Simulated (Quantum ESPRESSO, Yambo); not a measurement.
# CsSnBr3 (Pm-3m): changed settings of a GW run in Yambo, part 3 of 3

What do changed inputs do to GW on CsSnBr3 (Pm-3m)?

Yambo 5.3.0; PBE and many-body steps on it, plane waves. Known limits of the many-body steps: not at the basis limit; no spin-orbit coupling; coarse k mesh.

So far. Step 4 (Field direction): Against G0W0 in Yambo (4×4×4 mesh, 161 bands, screening to 95.2 eV, Godby-Needs plasmon pole), the gap moves by −0.0001 eV. Step 6 (Damping of G): Against G0W0 in Yambo (4×4×4 mesh, 161 bands, screening to 95.2 eV, Godby-Needs plasmon pole), the gap moves by −0.0001 eV.

### 9. Cutoff typed in the wrong unit

Level of this step: G0W0 on PBE, plane waves, norm-conserving pseudopotentials (Yambo).

File gw9.in:

```
HF_and_locXC
gw0
dyson
ppa
em1d
rim_cut
RandQpts= 1000000
RandGvec= 1 RL
EXXRLvcs= 84 Ry
VXCRLvcs= 336 Ry
Chimod= "HARTREE"
% BndsRnXp
 1 | 161 |
%
NGsBlkXp= 7 mRy
% LongDrXp
 1 | 1 | 1 |
%
% GbndRnge
 1 | 161 |
%
DysSolver= "n"
ExtendOut
PPAPntXp= 27.21138 eV
% QPkrange
 10 | 10 | 40 | 43 |
 1 | 1 | 40 | 43 |
%
```

On the command line:

```console
OMP_NUM_THREADS=1 mpirun -n 16 yambo -F gw9.in -J gw9 -C gw9 > gw9.log
```

The log of the run:

```text
 Yambo, version 5.3.0

 [02] CORE Variables Setup
 =========================

  [... cell, symmetries and grids as in the set-up ...]

  [02.05] Energies & Occupations
  ==============================

  [X] === General ===
  [X] Electronic Temperature                        :  0.000000  0.000000 [eV K]
  [X] Bosonic    Temperature                        :  0.000000  0.000000 [eV K]
  [X] Finite Temperature mode                       : no
  [X] El. density                                   :  0.42123E+24 [cm-3]
  [X] Fermi Level                                   :  6.282058 [eV]

  [X] === Gaps and Widths ===
  [X] Conduction Band Min                           :  0.384442 [eV]
  [X] Valence Band Max                              :  0.000000 [eV]
  [X] Filled Bands                                  :   41
  [X] Empty Bands                                   :   42  161
  [X] Direct Gap                                    :  0.384442 [eV]
  [X] Direct Gap localized at k                     :  10
  [X] Indirect Gap                                  :  0.384442 [eV]
  [X] Indirect Gap between kpts                     :  10  10
  [X] Last valence band width                       :  3.034000 [eV]
  [X] 1st conduction band width                     :  2.426291 [eV]

 [03] Transferred momenta grid and indexing
 ==========================================

 IBZ Q-points                                      :  10
 BZ  Q-points                                      :   64

 K/Q-points units:
 rlu = crystal or reduced units; cc = cartesian coordinates; iku = interal k-units

 Q [ 1]         [rlu]:  0.000000  0.000000  0.000000
 Q [ 2]         [rlu]:  0.000000  0.000000  0.250000
 Q [ 3]         [rlu]:  0.000000  0.000000 -0.500000
[...]
[Hartree-Fock] El. density                        :  0.42123E+24 [cm-3]
  [Hartree-Fock] Fermi Level                        :  6.282058 [eV]

  [Hartree-Fock] === Gaps and Widths ===
  [Hartree-Fock] Conduction Band Min                :  0.666158 [eV]
  [Hartree-Fock] Valence Band Max                   : -0.836187 [eV]
  [Hartree-Fock] Filled Bands                       :   41
  [Hartree-Fock] Empty Bands                        :   42  161
  [Hartree-Fock] Direct Gap                         :  1.502345 [eV]
  [Hartree-Fock] Direct Gap localized at k          :   9
  [Hartree-Fock] Indirect Gap                       :  1.502345 [eV]
  [Hartree-Fock] Indirect Gap between kpts          :   9   9
  [Hartree-Fock] Last valence band width            :  7.301881 [eV]
  [Hartree-Fock] 1st conduction band width          :  4.858499 [eV]

 [08] Dyson equation: Newton solver
 ==================================

  [08.01] G0W0 (W PPA)
  ====================

  [  GW  ] Bands range     :    1  161
  [GW/PPA] G damping       :  0.100000 [eV]

  QP @ state[ 1 ] K range:  1  1
  QP @ state[ 1 ] b range:   40   43
  QP @ state[ 2 ] K range:  10  10
  QP @ state[ 2 ] b range:   40   43

   Sc/G bands                                       :    1  161
   Sc/G damping                                     :  0.100000 ev
   Sc bands terminator                              : no
   Sx RL components                                 :  17077

   QP @ state[ 1 ] K range                          :  1  1
   QP @ state[ 1 ] b range                          :   40   43
   QP @ state[ 2 ] K range                          :  10  10
   QP @ state[ 2 ] b range                          :   40   43
   GF energies kind                                 : Perdew, Burke & Ernzerhof(X)+Perdew, Burke & Ernzerhof(C)
   GF WF`s kind                                     : Perdew, Burke & Ernzerhof(X)+Perdew, Burke & Ernzerhof(C)
   Xs energies kind                                 : Perdew, Burke & Ernzerhof(X)+Perdew, Burke & Ernzerhof(C)
   Xs WF`s kind                                     : Perdew, Burke & Ernzerhof(X)+Perdew, Burke & Ernzerhof(C)

 [11] Game Over & Game summary
```

The run ended normally, though the input holds a fault or crude settings.

The fault put into this input: cutoff typed in the wrong unit. It printed a gap of 1.83 eV, an artefact of the input.

### 10. Side by side

```
                             run   mesh  bands  screening cutoff (eV)  DFT gap (eV)  gap on the mesh (eV)  direct (eV)
                            base  4×4×4    161                   95.2         0.384                 1.396        1.396
pole fitted at another frequency  4×4×4    161                   95.2         0.384                 1.403        1.403
                 field direction  4×4×4    161                   95.2         0.384                 1.396        1.396
                   scissors in G  4×4×4    161                   95.2         0.384                 1.490        1.490
                    damping of G  4×4×4    161                   95.2         0.384                 1.396        1.396
                 exchange cutoff  4×4×4    161                   95.2         0.384                 0.812        0.812
```

### 11. Outcome

```yaml
base: 1.396 eV
pole_fitted_at_another_frequency: 1.403 eV
field_direction: 1.396 eV
scissors_in_g: 1.490 eV
damping_of_g: 1.396 eV
exchange_cutoff: 0.812 eV
known_limits: not at the basis limit; no spin-orbit coupling; coarse k mesh
```

What this shows: Pole fitted at another frequency: +0.007 eV against base (keys changed: PPAPntXp). Field direction: no change against base (keys changed: LongDrXp). Scissors in G: +0.094 eV against base (keys changed: GfnQP_E). Damping of G: no change against base (keys changed: GDamping). Exchange cutoff: −0.584 eV against base (keys changed: EXXRLvcs). Bands and cutoff are finite, so the gap is not at the basis limit. The miss can reach some tenths of an eV and take either sign; the mesh is an error of its own. In the G0W0 runs levels were corrected at 2 k points alone, so a gap called «on the mesh» is the least over those, and an edge elsewhere would be missed. The 4×4×4 mesh is coarse for this cell, which bears on the long-range parts of exchange and screening. This is the ideal cubic cell; many perovskites, halides above all, are cubic only on average, and local tilts or off-centring can widen the gap. The many-body steps are scalar-relativistic: spin-orbit coupling is not in them.

[Paths, hosts, dates, memory and timing lines, banners, echoed tables and standing remarks are left out of the program output.]

[Logs are printed without paths, hosts, clocks, repeated set-up lines and the standing remarks that a program may print on its own settings, such as how far it seeks lower states.]

[Runs of the session that timed out or met a known fault of the program may be left out.]

[Hosts, paths, dates, database ids (printed as entryN), source tags and the programs' standing remarks are cut or masked in the printed files.]

[This study's Quantum ESPRESSO runs used version 7.5.]
